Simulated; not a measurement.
# Charge state 0 of H_F in LiF (Fm-3m)

Wanted: the geometry of H_F at charge 0 in LiF (Fm-3m), and the states that it brings. We take a cell of 250 host atoms with 1 F taken out and 1 H put in.

Main program and level: unnamed code; plane-wave PAW DFT, LDA; relaxation and single points of a defect supercell.

## 1. The structure

The cell holds 250 atoms: 125 Li, 124 F and 1 H. Cell: a = 13.820 Å, b = 13.820 Å, c = 13.820 Å, α = 60.0°, β = 60.0°, γ = 60.0°. It derives from LiF (space group Fm-3m). Nearest the centre at fractional (0.500, 0.500, 0.500): H126 at 0.00 Å, Li127 at 1.95 Å, Li137 at 1.95 Å, Li185 at 1.95 Å, Li175 at 1.95 Å, Li177 at 1.95 Å, Li135 at 1.95 Å, F128 at 2.76 Å.

The host's dielectric constants go in as inputs: 2.09 for the electrons alone, 9.00 with the ions, computed on the host (DFPT, PBEsol, on the r2SCAN cell), and a cell off the functional's own equilibrium shifts the ionic part.

The cell's shortest repeat is 13.8 Å.

## 2. Relaxing the atoms, LDA

Each atom starts 0.05 Å or so off its site in a random direction: a symmetric start keeps its symmetry, and would miss off-centre moves and Jahn–Teller distortions. Forces are taken at the zone centre alone.

q0.relax_smeared/input.yaml

```yaml
crystal:
  lattice:
    - [0.0, 1.95444212, 1.95444212]
    - [1.95444212, 0.0, 1.95444212]
    - [1.95444212, 1.95444212, 0.0]
  atoms:
    - { symbol: Li, position: [0.0, 0.0, 0.0] }
    - { symbol: F, position: [0.5, 0.5, 0.5] }
  supercell: [5, 5, 5]
  defects: [{ substitution: { at: 125, symbol: H } }]
basis:
  ecutwfc: 420
  xc_grid: 2
hamiltonian:
  xc: lda
kpoints:
  mp_grid: { grid: [1, 1, 1] }
scf:
  occupations: { method: fermi_dirac, width: 0.01 }
  max_iter: 100
output:
  forces: true
  charged_corrections: { epsilon: 2.09, static_epsilon: 9.0 }
relax:
  f_tol: 0.01
  max_steps: 80
  random_displacement: { amplitude: 0.05, seed: 7 }
checkpoint:
  write: "../q0.relax_smeared.run"
  compress: false
  write_wavefunctions: true
  write_every: 100000
```

On the command line:

```sh
$ dft run input.yaml --threads 4 --pin off --max-ram 18841MiB --backend cpu --events-out ev --progress --plain --runs-dir out
```

Numbers of over 12 decimals in the logs are rounded to 6 here.

The log of the run:

```text
[... repeated set-up lines and file paths are left out, and long positions are rounded to six places ...]
Engine: dft, aarch64-unknown-linux-gnu
Pseudopotentials: kind: paw
Pseudopotential: Li, paw, valence charge 3, recommended cutoff 420 eV (normal), Li.paw
Pseudopotential: F, paw, valence charge 7, recommended cutoff 420 eV (normal), F.paw
Pseudopotential: H, paw, valence charge 1, recommended cutoff 420 eV (normal), H.paw
Functional definition: SPW92
  exchange = slater_x
  correlation = pw_c
Crystal: 250 atoms, lattice volume = 1866.416 Å³
Basis set: ecut = 420 eV, 36325 PW (Γ), exchange–correlation on 192×192×192 points (8 copies of the dense FFT grid, shifted against one another)
Bands: 872, of which v1, the nominal top of the filled ones, is band 622 counted from 1 (621 counted from 0)
Symmetry: 1 space group operations
k-points: 1
Non-local potential: Li, projectors of the file, l = 0: 3, l = 1: 2, l = 2: 1
Non-local potential: F, projectors of the file, l = 0: 2, l = 1: 2, l = 2: 1
Non-local potential: H, projectors of the file, l = 0: 2, l = 1: 1
PAW form: soft (Blöchl's): semilocal exchange-correlation on the pseudo side does not see the compensation charge
PAW frozen core: F, regenerated for the run's functional, and the local potential with it (the file was generated under x = pbe(κ = 0.804, μ = 0.219515), c = pbe(β = 0.066725))
PAW one-centre angular grid: Li, 110 points (default); XC on 64 Gauss nodes
PAW one-centre angular grid: F, 110 points (default); XC on 64 Gauss nodes
PAW one-centre angular grid: H, 110 points (default); XC on 64 Gauss nodes
Initial density: superposition of atomic densities (neutral atoms: chi_scale 0, normalization atom), corrected by the library's trained network
Initial wavefunctions: pseudopotential atomic-orbital guess
Functional: x = slater, c = lda
SCF iter   1: F=—  HF=-124057.283614 eV  |F-HF|=—  |Δ(HF+E_count)|=         —  Δρ=2.30e-2  dr2=6.58e0  ethr=1.77e-3  ⟨swp⟩=6.0  Hψ=3519  notcnv=0  defer=104
preconditioner: auto → Resta (q_TF=auto, 2.550 Å⁻¹)  ε∞=2.8  [insulator: Δε(μ)=7.340 eV  Ē_g=20.334 eV  σ=0.010 eV  W_gap=1.00  n_scr=530 (ndim 8)  ℏωp=27.1 eV  f_vac=0.000  D(μ)=0.00/eV (n_scr^D=0)  ε∞_Penn≈2.8]
SCF iter   2: F=—  HF=-124054.915970 eV  |F-HF|=—  |Δ(HF+E_count)|=    2.37e0  Δρ=6.65e-3  dr2=6.60e-1  ethr=5.29e-4  ⟨swp⟩=3.0  Hψ=1483  notcnv=0  defer=242
SCF iter   3: F=—  HF=-124054.630775 eV  |F-HF|=—  |Δ(HF+E_count)|=   2.85e-1  Δρ=1.72e-3  dr2=3.39e-2  ethr=5.30e-5  ⟨swp⟩=2.0  Hψ=1260  notcnv=0  defer=242
SCF iter   4: F=—  HF=-124054.621640 eV  |F-HF|=—  |Δ(HF+E_count)|=   9.14e-3  Δρ=2.47e-4  dr2=7.16e-4  ethr=2.73e-6  ⟨swp⟩=3.0  Hψ=1006  notcnv=0  defer=242
SCF iter   5: F=—  HF=-124054.622793 eV  |F-HF|=—  |Δ(HF+E_count)|=   1.15e-3  Δρ=3.25e-5  dr2=1.54e-5  ethr=5.76e-8  ⟨swp⟩=2.0  Hψ=1252  notcnv=0  defer=242
SCF iter   6: F=—  HF=-124054.622792 eV  |F-HF|=—  |Δ(HF+E_count)|=   8.53e-7  Δρ=1.68e-5  dr2=3.65e-6  ethr=2.01e-10  ⟨swp⟩=3.0  Hψ=2120  notcnv=0
SCF iter   7: F=-124054.622790 eV  HF=-124054.622791 eV  |F-HF|=4.21e-7  |Δ(HF+E_count)|=   1.26e-6  Δρ=3.13e-6  dr2=4.82e-7  ethr=2.01e-10  ⟨swp⟩=3.0  Hψ=1871  notcnv=0
SCF 1 converged in 7 iterations: F = -124054.622790 eV  dr2 = 4.82e-7
  greatest PAW one-centre occupation: 1.000 electrons in one spin orbital (limit 2), on the Li atom at site 206 (counted from 0), in its partial waves of l = 0
relax step   1: F+E_penalty+E_count = -124054.62279029 eV  Δ(F+E_penalty+E_count) = +0.000e0 eV  max|allowed force component| = 5.116e-1 eV/Å  Δτ_max = 0.0000 Å  (7 SCF iters, dr2 threshold 2.50e-6 eV, accepted)
[... the SCF cycles and remarks between the steps are left out from here to the last step ...]
relax step   2: F+E_penalty+E_count = -124055.58830823 eV  Δ(F+E_penalty+E_count) = -9.655e-1 eV  max|allowed force component| = 3.272e-1 eV/Å  Δτ_max = 0.0888 Å  (6 SCF iters, dr2 threshold 1.64e-5 eV, accepted)
relax step   3: F+E_penalty+E_count = -124056.41407494 eV  Δ(F+E_penalty+E_count) = -8.258e-1 eV  max|allowed force component| = 3.314e-2 eV/Å  Δτ_max = 0.0530 Å  (6 SCF iters, dr2 threshold 6.69e-6 eV, accepted)
SCF iter   1: F=—  HF=-124056.417296 eV  |F-HF|=—  |Δ(HF+E_count)|=         —  Δρ=5.44e-4  dr2=2.43e-3  ethr=2.40e-6  ⟨swp⟩=4.0  Hψ=1895  notcnv=0  defer=241
SCF iter   2: F=—  HF=-124056.417154 eV  |F-HF|=—  |Δ(HF+E_count)|=   1.42e-4  Δρ=2.88e-4  dr2=7.71e-4  ethr=1.96e-7  ⟨swp⟩=1.0  Hψ=1003  notcnv=0  defer=241
SCF iter   3: F=—  HF=-124056.417178 eV  |F-HF|=—  |Δ(HF+E_count)|=   2.39e-5  Δρ=2.48e-5  dr2=9.81e-6  ethr=6.20e-8  ⟨swp⟩=2.0  Hψ=1246  notcnv=0  defer=241
SCF iter   4: F=—  HF=-124056.418322 eV  |F-HF|=—  |Δ(HF+E_count)|=   1.14e-3  Δρ=8.85e-6  dr2=1.66e-6  ethr=7.89e-10  ⟨swp⟩=2.0  Hψ=1124  notcnv=0  defer=241
SCF iter   5: F=—  HF=-124056.418321 eV  |F-HF|=—  |Δ(HF+E_count)|=   4.40e-7  Δρ=2.43e-6  dr2=2.46e-7  ethr=1.33e-10  ⟨swp⟩=2.0  Hψ=1004  notcnv=0  defer=241
SCF iter   6: F=-124056.418321 eV  HF=-124056.418321 eV  |F-HF|=2.08e-8  |Δ(HF+E_count)|=   9.61e-8  Δρ=9.22e-7  dr2=2.44e-8  ethr=8.04e-12  ⟨swp⟩=3.0  Hψ=1870  notcnv=0
SCF 4 converged in 6 iterations: F = -124056.418321 eV  dr2 = 2.44e-8
relax step   4: F+E_penalty+E_count = -124056.41832121 eV  Δ(F+E_penalty+E_count) = -4.246e-3 eV  max|allowed force component| = 9.801e-4 eV/Å  Δτ_max = 0.0085 Å  (6 SCF iters, accepted)
NSCF: frozen V_eff on 1 k-points
the band table was solved once a step of the walk had ended and its energy, with any forces and stress, was formed, with the checks that follow a solve (3476 applications of the Hamiltonian). They found nothing against the state; [...]
SCF converged after 6 iterations
Free energy (F): -124056.418321 eV
Harris-Foulkes:  -124056.418321 eV  (|F-HF|=2.08e-8)
Internal energy: -124056.418321 eV  (E = F + TS)
E sigma→0 (E₀):  -124056.418321 eV
Fermi energy:    7.365124 eV
--- Per-component energies (eV) ---
  E_band       = -14012.276455
  E_kinetic    = 28535.514658
  E_local      = -76603.866854  (includes V_loc(G=0)·N_el)
  E_nonlocal   = 5308.254254
  E_hartree    = 26516.913520
  E_xc         = -11176.539099
  E_vxc        = -14484.157923  (∫ρ·V_xc dr)
  E_paw        = -25613.919794  (= ΣΔE_a)
  E_vpaw       = -9802.102836  (= ΣTr[D̂ρ^β])
  E_aug_tail   = 0.255835  (compensation charges beyond the density's cutoff)
  E_ewald      = -71037.074053
  E_core_change = 14.043213  (= ΣΔE_core)
  E_smearing   = -0.000000  (= −TS)
  E_closure    = -0.000000  (closes the sum)
  Σ components = -124056.418321   (vs F -124056.418321, Δ=0.00e0)
--- Forces (eV/Å), atoms counted from 1 ---
  atom   1  Li    -0.00005588    -0.00008818    -0.00005112
  atom   2  F     -0.00013498    -0.00005976     0.00037486
  [... 123 atoms left out ...]
  atom 126  H      0.00064108     0.00053869     0.00020758
  atom 127  Li     0.00018807    -0.00003665    -0.00058510
  atom 128  F     -0.00076946    -0.00061042    -0.00014902
  [... 6 atoms left out ...]
  atom 135  Li    -0.00003220    -0.00069753    -0.00034631
  atom 136  F     -0.00054006     0.00026260    -0.00071715
  atom 137  Li     0.00050305    -0.00020413    -0.00024636
  [... 37 atoms left out ...]
  atom 175  Li    -0.00058983    -0.00002882     0.00055413
  atom 176  F      0.00031928    -0.00032812    -0.00058629
  atom 177  Li    -0.00014037     0.00063567    -0.00037440
  [... 7 atoms left out ...]
  atom 185  Li    -0.00003630    -0.00045384     0.00055525
  [... 65 atoms left out ...]
  max |Σ_I F_I| component: 8.13e-5 eV/Å
--- Band table (eV) ---
  k-point 0: bands = ["-38.2250", "-38.1915", "-38.1914", "-38.1914", [... 864 left out ...] "20.0218", "20.0219", "20.0220", "20.0221"]
--- Relaxed structure (4 steps of the walk, 4 accepted, 0 SCFs on fresh bases) ---
  F+E_penalty+E_count = -124056.41832121 eV   max|allowed force component| = 9.801e-4 eV/Å
  atoms:
    - { symbol: Li, position: [7.41489269633793e-5, 5.1322543456208496e-5, 0.000183] }
    - { symbol: F, position: [0.100070, 0.100039, 0.100180] }
    [... 123 atoms left out ...]
    - { symbol: H, position: [0.500086, 0.500039, 0.500151] }
    - { symbol: Li, position: [0.399624, 0.399587, 0.600613] }
    - { symbol: F, position: [0.500085, 0.500049, 0.700280] }
    [... 6 atoms left out ...]
    - { symbol: Li, position: [0.399632, 0.600506, 0.399703] }
    - { symbol: F, position: [0.500088, 0.700168, 0.500159] }
    - { symbol: Li, position: [0.399630, 0.600512, 0.600614] }
    [... 37 atoms left out ...]
    - { symbol: Li, position: [0.600532, 0.399573, 0.399720] }
    - { symbol: F, position: [0.700199, 0.500043, 0.500170] }
    - { symbol: Li, position: [0.600538, 0.399595, 0.600621] }
    [... 7 atoms left out ...]
    - { symbol: Li, position: [0.600547, 0.600498, 0.399713] }
    [... 65 atoms left out ...]
```

The job ended after 3 min (4 threads of Arm Neoverse V2, shared host; peak memory 4.6 GiB).

Relaxation path:

| step | energy less that of the first step (eV) | largest force component (eV/Å) |
| --- | --- | --- |
| 1 | 0.0000 | 0.5116 |
| 2 | -0.9655 | 0.3272 |
| 3 | -1.7913 | 0.0331 |
| 4 | -1.7955 | 0.0010 |

The largest force component ends at 0.0010 eV/Å, within the tolerance of 0.01 eV/Å. The energy fell by 1.80 eV, counted from the randomly displaced start.

Neighbours of H126 at the end:

| atom | distance (Å) |
| --- | --- |
| Li175 | 1.963 |
| Li135 | 1.963 |
| Li127 | 1.963 |
| Li185 | 1.963 |
| Li177 | 1.963 |
| Li137 | 1.964 |
| F124 | 2.765 |
| F116 | 2.766 |
| F76 | 2.766 |
| F134 | 2.766 |
| F174 | 2.766 |
| F166 | 2.766 |
| F78 | 2.766 |
| F86 | 2.766 |
| F118 | 2.766 |
| F176 | 2.766 |

[end of part 1 of 2]

[Logs are printed without paths, hosts, clocks, repeated set-up lines and the standing remarks that a program may print on its own settings, such as how far it seeks lower states.]

[Hosts, paths, dates, database ids (printed as entryN), source tags and the programs' standing remarks are cut or masked in the printed files.]

[A defect's name tells the site on which it was built; relaxed atoms can leave that site.]

[For some hosts the program warned that the k-mesh of the response run may be too coarse for force constants and the static dielectric constant; such warnings are not shown here.]
